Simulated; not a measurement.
# Calculated records

```json
{"subject": "Pd3PbC (Pm-3m): phonons and vibrational spectra", "lattice_ang": [[4.2209, -0.0, 0.0], [-0.0, 4.2209, 0.0], [0.0, 0.0, 4.2209]], "atoms": [["Pd", 0.0, 0.5, 0.5], ["Pd", 0.5, 0.5, 0.0], ["Pd", 0.5, 1.0, 0.5], ["Pb", 0.0, 1.0, 0.0], ["C", 0.5, 0.5, 0.5]], "method": "DFT PBEsol, scalar-relativistic, plane waves, PAW; PAW set soft_1", "program": "unnamed code", "settings_of_one_run": "cutoff 420 eV, 8×8×8 k-mesh, 4×4×4 q-mesh, Methfessel-Paxton occupations, smearing width 0.2 eV, PAW set soft 1", "cost": "4 runs, 22 min in all on 4 threads of Arm Neoverse V2, shared host (the runs of this entry)", "notes": "The program’s warnings: vibrations at or below zero. With no gap, or one that is small against the smearing, the frequencies hang on the k mesh and the smearing, most of all near Kohn anomalies. Spin-orbit coupling is left out, which can matter for the heavy elements here. The PAW files were made for PBE and serve the other functionals too. These are harmonic frequencies at zero temperature: anharmonic shifts, linewidths and thermal expansion are left out.", "results": {"space_group_after_relaxation_within_0p01_a": "Pm-3m", "volume_per_atom": "15.0 Å³", "electronic_character": "no gap on this mesh", "highest_optical_mode_at_the_zone_centre_no_lo_to_term": "306 cm⁻¹", "lowest_optical_zone_centre_mode": "-31.4 cm⁻¹", "lowest_mode_on_the_q_mesh_acoustic_modes_at_gamma_apart": "-53.0 cm⁻¹", "highest_frequency_on_the_path_or_at_a_solved_wavevector": "553 cm⁻¹", "imaginary_modes_on_the_4x4x4_q_mesh": "yes"}}
```

[Logs are printed without paths, hosts, clocks, repeated set-up lines and the standing remarks that a program may print on its own settings, such as how far it seeks lower states.]

[Hosts, paths, dates, database ids (printed as entryN), source tags and the programs' standing remarks are cut or masked in the printed files.]
